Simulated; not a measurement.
**H_N (+3) in a 54-atom cell of GaN (F-43m)**

How does the lattice of GaN (F-43m) respond to H_N at charge +3, and which states lie at the filling edge? The model is a cell of 54 host atoms with 1 N taken out and 1 H put in.

Program: an electronic-structure code. Level of theory: plane-wave PAW DFT, r2SCAN; relaxation and single points of a defect supercell at fixed charge in a uniform background. Results are calculated unless marked as measured.

### 1. Starting point

The cell holds 54 atoms: 27 Ga, 26 N and 1 H. Its edges and angles: a = 9.542 Å, b = 9.542 Å, c = 9.542 Å, α = 60.0°, β = 60.0°, γ = 60.0°. It derives from GaN (space group F-43m). Nearest the centre at fractional (0.417, 0.417, 0.417): H28 at 0.00 Å, Ga29 at 1.95 Å, Ga45 at 1.95 Å, Ga33 at 1.95 Å, Ga27 at 1.95 Å, N46 at 3.18 Å, N34 at 3.18 Å, N16 at 3.18 Å. The cell carries charge +3.

As a file:

```xyz
54
Lattice="0.0000 6.7473 6.7473 6.7473 0.0000 6.7473 6.7473 6.7473 0.0000" Properties=species:S:1:pos:R:3 pbc="T T T"
Ga    0.0000    0.0000    0.0000
N     1.1245    1.1245    1.1245
Ga    2.2491    2.2491    0.0000
N     3.3736    3.3736    1.1245
Ga    4.4982    4.4982    0.0000
N     5.6227    5.6227    1.1245
Ga    2.2491    0.0000    2.2491
N     3.3736    1.1245    3.3736
Ga    4.4982    2.2491    2.2491
N     5.6227    3.3736    3.3736
Ga    6.7473    4.4982    2.2491
N     7.8718    5.6227    3.3736
Ga    4.4982    0.0000    4.4982
N     5.6227    1.1245    5.6227
Ga    6.7473    2.2491    4.4982
N     7.8718    3.3736    5.6227
Ga    8.9964    4.4982    4.4982
N    10.1209    5.6227    5.6227
Ga    0.0000    2.2491    2.2491
N     1.1245    3.3736    3.3736
Ga    2.2491    4.4982    2.2491
N     3.3736    5.6227    3.3736
Ga    4.4982    6.7473    2.2491
N     5.6227    7.8718    3.3736
Ga    2.2491    2.2491    4.4982
N     3.3736    3.3736    5.6227
Ga    4.4982    4.4982    4.4982
H     5.6227    5.6227    5.6227
Ga    6.7473    6.7473    4.4982
N     7.8718    7.8718    5.6227
Ga    4.4982    2.2491    6.7473
N     5.6227    3.3736    7.8718
Ga    6.7473    4.4982    6.7473
N     7.8718    5.6227    7.8718
Ga    8.9964    6.7473    6.7473
N    10.1209    7.8718    7.8718
Ga    0.0000    4.4982    4.4982
N     1.1245    5.6227    5.6227
Ga    2.2491    6.7473    4.4982
N     3.3736    7.8718    5.6227
Ga    4.4982    8.9964    4.4982
N     5.6227   10.1209    5.6227
Ga    2.2491    4.4982    6.7473
N     3.3736    5.6227    7.8718
Ga    4.4982    6.7473    6.7473
N     5.6227    7.8718    7.8718
Ga    6.7473    8.9964    6.7473
N     7.8718   10.1209    7.8718
Ga    4.4982    4.4982    8.9964
N     5.6227    5.6227   10.1209
Ga    6.7473    6.7473    8.9964
N     7.8718    7.8718   10.1209
Ga    8.9964    8.9964    8.9964
N    10.1209   10.1209   10.1209
```

The host's dielectric constants go in as inputs: 6.00 for the electrons alone, 10.56 with the ions, computed on the host (DFPT, PBEsol, on the r2SCAN cell), and a cell off the functional's own equilibrium shifts the ionic part.

The cell's shortest repeat is 9.5 Å.

The run is spin-polarised, with the moment locked to 1 μB.

### 2. Relaxation, r2SCAN

Random displacements of about 0.05 Å break the site symmetry at the start, so that the relaxation can reach a distorted minimum if there is one. Forces are taken on a 2×2×2 shifted mesh. The cell holds 3 electrons fewer than the neutral one, with a uniform background that keeps it neutral on the whole. The electron count is odd, so at least one spin is unpaired; this run locks the moment at 1 μB.

Contents of qp3_M1.relax/input.yaml:

```yaml
crystal:
  lattice:
    - [0.0, 2.24909694, 2.24909694]
    - [2.24909694, 0.0, 2.24909694]
    - [2.24909694, 2.24909694, 0.0]
  atoms:
    - { symbol: Ga, position: [0.0, 0.0, 0.0] }
    - { symbol: "N", position: [0.25, 0.25, 0.25] }
  supercell: [3, 3, 3]
  defects: [{ substitution: { at: 27, symbol: H } }]
total_charge: 3
basis:
  ecutwfc: 500
  xc_grid: 2
hamiltonian:
  xc: r2scan
  pseudopotentials: { kind: paw, paw: { folder: soft_1 } }
kpoints:
  mp_grid: { grid: [2, 2, 2], shift: [0.5, 0.5, 0.5] }
magnetization:
  spin_polarized: true
  initial_magnetization: 1
  spin_locking: { lock_magnetization: hard }
scf:
  occupations: { method: fixed }
  max_iter: 80
output:
  forces: true
  charged_corrections: { epsilon: 6.0, static_epsilon: 10.56 }
relax:
  f_tol: 0.02
  max_steps: 80
  random_displacement: { amplitude: 0.05, seed: 7827 }
checkpoint:
  write: "../qp3_M1.relax.run"
  compress: false
  write_wavefunctions: true
  write_every: 100000
```

The run is started by

```console
dft run input.yaml --threads 4 --pin off --max-ram 15073MiB --backend cpu --events-out ev --progress --plain --runs-dir out
```

Numbers of over 12 decimals in the logs are rounded to 6 here.

Output:

```text
[... repeated set-up lines and file paths are left out, and long positions are rounded to six places ...]
Warning: This run holds its total moment fixed (magnetization.spin_locking.lock_magnetization: hard) and mixes its density by anderson or broyden (scf.mixing.algorithm, typed or taken by auto). [...]
Engine: dft, aarch64-unknown-linux-gnu
Pseudopotentials: kind: paw
Pseudopotential: Ga, paw, valence charge 13, recommended cutoff 500 eV (meta_gga), soft_1/Ga.paw
Pseudopotential: N, paw, valence charge 5, recommended cutoff 500 eV (meta_gga), soft_1/N.paw
Pseudopotential: H, paw, valence charge 1, recommended cutoff 500 eV (meta_gga), soft_1/H.paw
Functional definition: r2SCAN
  parameter k0 = 0.174
  parameter k1 = 0.065
  parameter a1 = 4.9479
  exchange = r2scan_x(k0 = k0, k1 = k1, a1 = a1)
  correlation = r2scan_c
Crystal: 54 atoms, lattice volume = 614.353 Å³
Basis set: ecut = 500 eV, 15593 PW (Γ), exchange–correlation on 144×144×144 points (8 copies of the dense FFT grid, shifted against one another)
Bands: 294, of which v1, the nominal top of the filled ones, is band 240 counted from 1 (239 counted from 0)
Symmetry: 1 space group operations
k-points: 4 of 8 (time reversal used)
Non-local potential: Ga, projectors of the file, l = 0: 2, l = 1: 2, l = 2: 3, l = 3: 1
Non-local potential: N, projectors of the file, l = 0: 2, l = 1: 2, l = 2: 1
Non-local potential: H, projectors of the file, l = 0: 2, l = 1: 1
PAW form: soft (Blöchl's): semilocal exchange-correlation on the pseudo side does not see the compensation charge
PAW frozen core: Ga, regenerated for the run's functional (the file was generated under x = pbe(κ = 0.804, μ = 0.219515), c = pbe(β = 0.066725))
PAW frozen core: N, regenerated for the run's functional (the file was generated under x = pbe(κ = 0.804, μ = 0.219515), c = pbe(β = 0.066725))
PAW one-centre angular grid: Ga, 590 points (default); XC on 160 Gauss nodes
PAW one-centre angular grid: N, 302 points (default); XC on 160 Gauss nodes
PAW one-centre angular grid: H, 302 points (default); XC on 160 Gauss nodes
Initial density: superposition of atomic densities (chi_scale 0.1, normalization cell, long waves kept (reshape's long-wave potential 0.23 eV rms))
Starting moments: Σ|m| = 1 μB on 54 of 54 sites
Initial wavefunctions: pseudopotential atomic-orbital guess
Functional: x = r2scan, c = r2scan; τ floored in thin density (d = 2e-4 eV/Å³)
SCF iter   1: F=—  HF=-112437.814878 eV  |F-HF|=—  |Δ(HF+E_count)|=         —  Δρ=6.67e-2 (↑6.57e-2 ↓6.67e-2)  dr2=7.59e1  dr2_τ=1.73e0  dr2_m=4.21e-2  M=1.000 μB ∫|m|=1.034 μB  β_m=1.20  ethr=3.10e-3  ⟨swp⟩=4.0  Hψ=6148  notcnv=0  defer=389
preconditioner: auto → Resta (q_TF=auto, 2.617 Å⁻¹)  ε∞=4.2  [insulator: Δε(μ)=0.014 eV  Ē_g=18.237 eV  n_scr=168 (ndim 8)  ℏωp=32.8 eV  f_vac=0.000  ε∞_Penn≈4.2]
spin=Collinear: Resta preconditioning applied to the charge; magnetization (m = ρ↑ − ρ↓) channel mixes plain (no charge-response kernel on spin).
SCF iter   2: F=—  HF=-112422.864304 eV  |F-HF|=—  |Δ(HF+E_count)|=    1.50e1  Δρ=4.22e-2 (↑4.22e-2 ↓4.15e-2)  dr2=2.75e1  dr2_τ=1.00e-1  dr2_m=1.30e-3  M=1.000 μB ∫|m|=1.208 μB  β_m=1.20  ethr=3.10e-3  ⟨swp⟩=2.0  Hψ=4501  notcnv=0  defer=399  κ⁻¹=1.0e0(r=1)
SCF iter   3: F=—  HF=-112418.991803 eV  |F-HF|=—  |Δ(HF+E_count)|=    3.87e0  Δρ=1.75e-2 (↑1.69e-2 ↓1.75e-2)  dr2=4.15e0  dr2_τ=2.32e-2  dr2_m=1.80e-3  M=1.000 μB ∫|m|=1.269 μB  β_m=1.20  ethr=3.10e-3  ⟨swp⟩=3.0  Hψ=4507  notcnv=0  defer=407  κ⁻¹=6.9e-2(r=2)
SCF iter   4: F=—  HF=-112418.471901 eV  |F-HF|=—  |Δ(HF+E_count)|=   5.20e-1  Δρ=8.92e-3 (↑8.92e-3 ↓8.73e-3)  dr2=1.21e0  dr2_τ=1.05e-2  dr2_m=4.32e-4  M=1.000 μB ∫|m|=1.233 μB  β_m=1.20  ethr=8.66e-4  ⟨swp⟩=2.0  Hψ=2424  notcnv=0  defer=420  κ⁻¹=1.1e-2(r=3)
SCF iter   5: F=—  HF=-112418.383993 eV  |F-HF|=—  |Δ(HF+E_count)|=   8.79e-2  Δρ=3.02e-3 (↑3.02e-3 ↓2.72e-3)  dr2=9.12e-2  dr2_τ=5.43e-4  dr2_m=4.86e-4  M=1.000 μB ∫|m|=1.217 μB  β_m=1.20  ethr=2.52e-4  ⟨swp⟩=3.0  Hψ=3885  notcnv=0  defer=420  κ⁻¹=3.7e-4(r=4)
SCF iter   6: F=—  HF=-112418.429012 eV  |F-HF|=—  |Δ(HF+E_count)|=   4.50e-2  Δρ=2.24e-3 (↑1.91e-3 ↓2.24e-3)  dr2=4.48e-2  dr2_τ=1.99e-4  dr2_m=2.96e-4  M=1.000 μB ∫|m|=1.237 μB  β_m=1.20  ethr=1.90e-5  ⟨swp⟩=3.0  Hψ=3765  notcnv=0  defer=420  κ⁻¹=2.4e-4(r=5)
SCF iter   7: F=—  HF=-112418.453318 eV  |F-HF|=—  |Δ(HF+E_count)|=   2.43e-2  Δρ=7.76e-4 (↑7.76e-4 ↓6.42e-4)  dr2=7.79e-3  dr2_τ=6.25e-5  dr2_m=9.74e-5  M=1.000 μB ∫|m|=1.242 μB  β_m=1.20  ethr=9.35e-6  ⟨swp⟩=3.0  Hψ=3885  notcnv=0  defer=420  κ⁻¹=1.5e-4(r=6)
SCF iter   8: F=—  HF=-112418.453190 eV  |F-HF|=—  |Δ(HF+E_count)|=   1.28e-4  Δρ=2.44e-4 (↑2.44e-4 ↓2.34e-4)  dr2=4.92e-4  dr2_τ=9.05e-6  dr2_m=4.09e-5  M=1.000 μB ∫|m|=1.233 μB  β_m=1.20  ethr=1.63e-6  ⟨swp⟩=2.0  Hψ=4021  notcnv=0  defer=420  κ⁻¹=1.4e-5(r=7)
SCF iter   9: F=—  HF=-112418.454067 eV  |F-HF|=—  |Δ(HF+E_count)|=   8.77e-4  Δρ=1.52e-4 (↑1.41e-4 ↓1.52e-4)  dr2=1.65e-4  dr2_τ=2.23e-6  dr2_m=9.32e-6  M=1.000 μB ∫|m|=1.235 μB  β_m=1.20  ethr=1.03e-7  ⟨swp⟩=2.0  Hψ=3839  notcnv=0  defer=420  κ⁻¹=3.4e-6(r=8)
SCF iter  10: F=—  HF=-112418.454754 eV  |F-HF|=—  |Δ(HF+E_count)|=   6.87e-4  Δρ=9.64e-5 (↑8.07e-5 ↓9.64e-5)  dr2=6.29e-5  dr2_τ=6.16e-7  dr2_m=2.26e-6  M=1.000 μB ∫|m|=1.234 μB  β_m=1.20  ethr=3.44e-8  ⟨swp⟩=2.0  Hψ=3869  notcnv=0  defer=420  κ⁻¹=9.0e-7(r=8)
SCF iter  11: F=—  HF=-112418.454928 eV  |F-HF|=—  |Δ(HF+E_count)|=   1.74e-4  Δρ=6.86e-5 (↑5.02e-5 ↓6.86e-5)  dr2=3.44e-5  dr2_τ=3.11e-7  dr2_m=1.16e-6  M=1.000 μB ∫|m|=1.234 μB  β_m=1.20  ethr=1.31e-8  ⟨swp⟩=2.0  Hψ=3829  notcnv=0  defer=420  κ⁻¹=2.2e-6(r=8)
SCF iter  12: F=—  HF=-112418.455007 eV  |F-HF|=—  |Δ(HF+E_count)|=   7.87e-5  Δρ=2.68e-5 (↑2.23e-5 ↓2.68e-5)  dr2=7.16e-6  dr2_τ=5.91e-8  dr2_m=1.81e-7  M=1.000 μB ∫|m|=1.234 μB  β_m=1.20  ethr=2.09e-9  ⟨swp⟩=2.0  Hψ=7466  notcnv=0  κ⁻¹=2.4e-6(r=8)
SCF iter  13: F=—  HF=-112418.455010 eV  |F-HF|=—  |Δ(HF+E_count)|=   2.87e-6  Δρ=7.13e-6 (↑6.83e-6 ↓7.13e-6)  dr2=7.79e-7  dr2_τ=1.36e-8  dr2_m=4.99e-8  M=1.000 μB ∫|m|=1.234 μB  β_m=1.20  ethr=1.50e-9  ⟨swp⟩=3.0  Hψ=6125  notcnv=0  κ⁻¹=3.3e-5(r=8)
SCF iter  14: F=-112418.455010 eV  HF=-112418.455010 eV  |F-HF|=6.30e-8  |Δ(HF+E_count)|=   1.36e-7  Δρ=6.74e-6 (↑4.22e-6 ↓6.74e-6)  dr2=3.87e-7  dr2_τ=4.33e-9  dr2_m=3.21e-8  M=1.000 μB ∫|m|=1.234 μB  ethr=1.63e-10  ⟨swp⟩=3.0  Hψ=5541  notcnv=0
SCF 1 converged in 14 iterations: F = -112418.455010 eV  dr2 = 3.87e-7
  greatest PAW one-centre occupation: 0.994 electrons in one spin orbital (limit 2), on the Ga atom at site 44 (counted from 0), in its partial waves of l = 2
[...]
SCF iter   4: F=—  HF=-112420.848605 eV  |F-HF|=—  |Δ(HF+E_count)|=   1.57e-6  Δρ=3.75e-5 (↑3.75e-5 ↓3.68e-5)  dr2=3.86e-5  dr2_τ=1.90e-7  dr2_m=4.05e-8  M=1.000 μB ∫|m|=1.235 μB  β_m=1.20  ethr=7.36e-8  ⟨swp⟩=2.0  Hψ=3823  notcnv=0  defer=400  κ⁻¹=7.6e-3(r=3)
SCF iter   5: F=—  HF=-112420.848606 eV  |F-HF|=—  |Δ(HF+E_count)|=   5.33e-7  Δρ=2.17e-5 (↑2.17e-5 ↓2.09e-5)  dr2=1.37e-5  dr2_τ=2.98e-8  dr2_m=4.52e-8  M=1.000 μB ∫|m|=1.235 μB  β_m=1.20  ethr=8.06e-9  ⟨swp⟩=2.0  Hψ=3672  notcnv=0  defer=388  κ⁻¹=1.4e-3(r=4)
SCF iter   6: F=—  HF=-112420.848610 eV  |F-HF|=—  |Δ(HF+E_count)|=   3.90e-6  Δρ=1.31e-5 (↑1.11e-5 ↓1.31e-5)  dr2=4.06e-6  dr2_τ=1.19e-8  dr2_m=3.24e-8  M=1.000 μB ∫|m|=1.235 μB  β_m=1.20  ethr=2.85e-9  ⟨swp⟩=2.0  Hψ=2735  notcnv=0  defer=388  κ⁻¹=8.0e-4(r=5)
SCF iter   7: F=—  HF=-112420.848609 eV  |F-HF|=—  |Δ(HF+E_count)|=   3.00e-7  Δρ=4.19e-6 (↑3.74e-6 ↓4.19e-6)  dr2=2.71e-7  dr2_τ=2.33e-9  dr2_m=1.21e-8  M=1.000 μB ∫|m|=1.235 μB  β_m=1.20  ethr=8.48e-10  ⟨swp⟩=2.0  Hψ=3695  notcnv=0  defer=388  κ⁻¹=1.4e-4(r=6)
SCF iter   8: F=—  HF=-112420.848609 eV  |F-HF|=—  |Δ(HF+E_count)|=   2.05e-7  Δρ=2.65e-6 (↑2.65e-6 ↓2.61e-6)  dr2=1.07e-7  dr2_τ=6.33e-10  dr2_m=7.83e-10  M=1.000 μB ∫|m|=1.235 μB  β_m=1.20  ethr=2.09e-11  ⟨swp⟩=3.0  Hψ=6216  notcnv=0  κ⁻¹=3.6e-5(r=7)
SCF iter   9: F=—  HF=-112420.848610 eV  |F-HF|=—  |Δ(HF+E_count)|=   2.83e-7  Δρ=1.48e-6 (↑1.32e-6 ↓1.48e-6)  dr2=2.88e-8  dr2_τ=2.26e-10  dr2_m=5.07e-10  M=1.000 μB ∫|m|=1.235 μB  β_m=1.20  ethr=2.09e-11  ⟨swp⟩=3.0  Hψ=6216  notcnv=0  κ⁻¹=4.2e-6(r=8)
SCF iter  10: F=-112420.848610 eV  HF=-112420.848610 eV  |F-HF|=3.55e-9  |Δ(HF+E_count)|=   7.65e-8  Δρ=5.99e-7 (↑5.46e-7 ↓5.99e-7)  dr2=5.20e-9  dr2_τ=5.04e-11  dr2_m=1.19e-10  M=1.000 μB ∫|m|=1.235 μB  ethr=6.01e-12  ⟨swp⟩=3.0  Hψ=6199  notcnv=0
SCF 4 converged in 10 iterations: F = -112420.848610 eV  dr2 = 5.20e-9
relax step   4: F+E_penalty+E_count = -112420.84860978 eV  Δ(F+E_penalty+E_count) = -2.038e-3 eV  max|allowed force component| = 1.423e-2 eV/Å  Δτ_max = 0.0142 Å  (10 SCF iters, accepted)
NSCF: frozen V_eff on 4 k-points
the band table was solved once a step of the walk had ended and its energy, with any forces and stress, was formed, with the checks that follow a solve (9080 applications of the Hamiltonian). They found nothing against the state; [...]
iter 1 solved again at ethr=1.09e-12 eV; its pass at ethr=3.10e-3 eV (dr2=5.23e-9 eV) is discarded
SCF iter   1: F=—  HF=-112420.848610 eV  |F-HF|=—  |Δ(HF+E_count)|=         —  Δρ=5.98e-7 (↑5.46e-7 ↓5.98e-7)  dr2=5.20e-9  dr2_τ=5.04e-11  dr2_m=1.19e-10  M=1.000 μB ∫|m|=1.235 μB  β_m=1.20  ethr=1.09e-12  ⟨swp⟩=2.0  Hψ=8435  notcnv=0
SCF iter   2: F=-112420.848610 eV  HF=-112420.848610 eV  |F-HF|=2.08e-9  |Δ(HF+E_count)|=   1.89e-9  Δρ=4.48e-7 (↑4.19e-7 ↓4.48e-7)  dr2=3.23e-9  dr2_τ=1.56e-11  dr2_m=1.10e-11  M=1.000 μB ∫|m|=1.235 μB  ethr=1.09e-12  ⟨swp⟩=2.0  Hψ=4291  notcnv=0
SCF 5 converged in 2 iterations: F = -112420.848610 eV  dr2 = 3.23e-9
NSCF: frozen V_eff on 4 k-points
the band table was solved once a step of the walk had ended and its energy, with any forces and stress, was formed, with the checks that follow a solve (7050 applications of the Hamiltonian). They found nothing against the state; [...]
SCF converged after 2 iterations
Stability not checked: this state was not tested for a lower state beside it, because the mixer in use, unlike msr1, does not test its closes by its own steps (another_mixer; see scf.mixing.algorithm and scf.lower_state_search)
Magnetization: 1.0000 μB (240.0000 up, 239.0000 down)
Absolute magnetization: 1.2360 μB (∫|ρ↑−ρ↓|, with the PAW one-centre terms)
Spin contamination: 0.0014 ħ² per cell (⟨S²⟩ above its minimum at these occupations)
Per-site moments (μB) at R_I (Å): [(0.00207453, 0.802379), (0.033396, 0.802585), (0.000661082, 0.801159), [... 51 left out ...]
Free energy (F): -112420.848610 eV
Harris-Foulkes:  -112420.848610 eV  (|F-HF|=2.08e-9)
Internal energy: -112420.848610 eV  (E = F + TS)
E sigma→0 (E₀):  -112420.848610 eV
Fermi energy:    9.208830 (↑ 9.114282, ↓ 9.208830) eV
--- Per-component energies (eV) ---
  E_band       = -496.825181
  E_kinetic    = 6330.179005
  E_local      = -38646.351079  (includes V_loc(G=0)·N_el)
  E_nonlocal   = -1473.114786
  E_hartree    = 24463.661625
  E_xc         = -3046.127958
  E_vxc        = -3664.258600  (∫ρ·V_xc dr)
  E_paw        = -57678.080301  (= ΣΔE_a)
  E_vpaw       = -12170.038674  (= ΣTr[D̂ρ^β])
  E_aug_tail   = 0.000415  (compensation charges beyond the density's cutoff)
  E_vtau       = 199.435334  (kinetic-family band-sum trace: ∫τ·v_τ [+ j·A + Jᵃ·Aᵃ] dr)
  E_ewald      = -42352.614083
  E_core_change = -18.401449  (= ΣΔE_core)
  E_smearing   = -0.000000  (= −TS)
  E_closure    = 0.000000  (closes the sum)
  E_deformation_potential = 53.876660  (in the stress; not in F)
  Σ components = -112420.848610   (vs F -112420.848610, Δ=0.00e0)
--- Forces (eV/Å), atoms counted from 1 ---
  atom   1  Ga     0.00357156     0.01203360     0.00264832
  atom   2  N     -0.00269820    -0.00166147    -0.00347939
  [... 9 atoms left out ...]
  atom  12  N     -0.00832194     0.00995324     0.00416167
  [... 3 atoms left out ...]
  atom  16  N     -0.00010787    -0.00158102     0.00187491
  [... 10 atoms left out ...]
  atom  27  Ga     0.00433582    -0.00230853     0.00680128
  atom  28  H      0.00073934     0.01019061     0.00523170
  atom  29  Ga     0.00778259     0.00345023    -0.01427747
  atom  30  N     -0.00491719    -0.00006850    -0.00202398
  [... 2 atoms left out ...]
  atom  33  Ga    -0.00366056    -0.00010975    -0.00391167
  atom  34  N     -0.00370732    -0.00094982    -0.00297156
  [... 10 atoms left out ...]
  atom  45  Ga    -0.00480383     0.00214442    -0.00405689
  atom  46  N     -0.00338311    -0.00122612     0.00169339
  [... 8 atoms left out ...]
  max |Σ_I F_I| component: 3.59e-3 eV/Å
--- Charged-cell corrections in eV (Makov–Payne, q = +3.000 e, ε = 10.560) ---
  F (periodic)     = -112420.848610  (uncorrected; the corrections below are reported, never added to it)
  E_corr1          = +2.084814  (monopole, q²α_M/2εL)
  F Makov-Payne    = -112418.763796  (F + E_corr1; no measured alignment; for a localised charge, not one spread in a band: unchecked)
  no potential alignment in this run, which stands beside a crystal: run the host's input off dft write-host-input, and read the two finished runs by dft place-levels (neither reads a slab, a wire or a sheet, whose cell leaves a vacuum)
--- Band table (eV; the first three rows and the last of 8) ---
  k-point 0 ↑: bands = ["-7.4276", "-6.9952", "-6.8589", "-6.8540", [... 286 left out ...] "18.5273", "18.6598", "18.8925", "19.4050"]
  k-point 1 ↑: bands = ["-7.2542", "-7.1085", "-6.9755", "-6.9215", [... 286 left out ...] "18.4392", "18.4490", "18.9691", "19.1199"]
  [... further k-points left out ...]
--- Relaxed structure (4 steps of the walk, 4 accepted, 0 SCFs on fresh bases) ---
  F+E_penalty+E_count = -112420.84860978 eV   max|allowed force component| = 1.423e-2 eV/Å
  atoms:
    - { symbol: Ga, position: [-0.000237, 0.000454, 0.000241] }
    - { symbol: N, position: [0.083240, 0.083648, 0.083503] }
    [... 9 atoms left out ...]
    - { symbol: N, position: [0.082762, 0.417930, 0.748723] }
    [... 3 atoms left out ...]
    - { symbol: N, position: [0.082975, 0.748898, 0.417597] }
    [... 10 atoms left out ...]
    - { symbol: Ga, position: [0.325387, 0.326018, 0.325899] }
    - { symbol: H, position: [0.414088, 0.416929, 0.416364] }
    - { symbol: Ga, position: [0.324866, 0.325610, 0.691608] }
    - { symbol: N, position: [0.417231, 0.417888, 0.748780] }
    [... 2 atoms left out ...]
    - { symbol: Ga, position: [0.325000, 0.691984, 0.325257] }
    - { symbol: N, position: [0.417383, 0.748884, 0.417710] }
    [... 10 atoms left out ...]
    - { symbol: Ga, position: [0.692314, 0.325262, 0.324843] }
    - { symbol: N, position: [0.748363, 0.417895, 0.417644] }
    [... 8 atoms left out ...]
```

Run time: 12 min. Hardware: 4 threads of Arm Neoverse V1, shared host; peak memory 6 GiB; 45 min of CPU time.

The steps of the relaxation:

```
step  energy less that of the first step (eV)  largest force component (eV/Å)
   1                                   0.0000                          2.3226
   2                                  -1.9511                          1.0050
   3                                  -2.3916                          0.0683
   4                                  -2.3936                          0.0142
```

The atoms that moved most (Å, from the sites as typed, ahead of the random displacement, the mean shift of all atoms taken out):

```
atom      dx      dy      dz  length
Ga45  -0.116   0.115   0.116   0.201
Ga33   0.112  -0.111   0.112   0.194
Ga29   0.112   0.110  -0.112   0.193
Ga27  -0.104  -0.104  -0.105   0.181
 H28  -0.005  -0.020  -0.018   0.027
Ga49   0.000   0.001   0.018   0.018
Ga41   0.002   0.018   0.001   0.018
Ga17   0.018   0.002   0.001   0.018
```

The largest force component ends at 0.0142 eV/Å, within the tolerance of 0.02 eV/Å. The energy fell by 2.39 eV, counted from the randomly displaced start.

Neighbours of H28 at the end:

```
atom  distance (Å)
Ga27         2.104
Ga33         2.143
Ga29         2.145
Ga45         2.168
 N10         3.147
 N26         3.156
 N22         3.157
 N16         3.164
 N12         3.167
 N32         3.173
 N24         3.176
 N44         3.185
 N40         3.187
 N34         3.190
 N30         3.192
 N46         3.200
```

[end of part 1 of 2]

[Logs are printed without paths, hosts, clocks, repeated set-up lines and the standing remarks that a program may print on its own settings, such as how far it seeks lower states.]

[Hosts, paths, dates, database ids (printed as entryN), source tags and the programs' standing remarks are cut or masked in the printed files.]

[A defect's name tells the site on which it was built; relaxed atoms can leave that site.]

[For some hosts the program warned that the k-mesh of the response run may be too coarse for force constants and the static dielectric constant; such warnings are not shown here.]
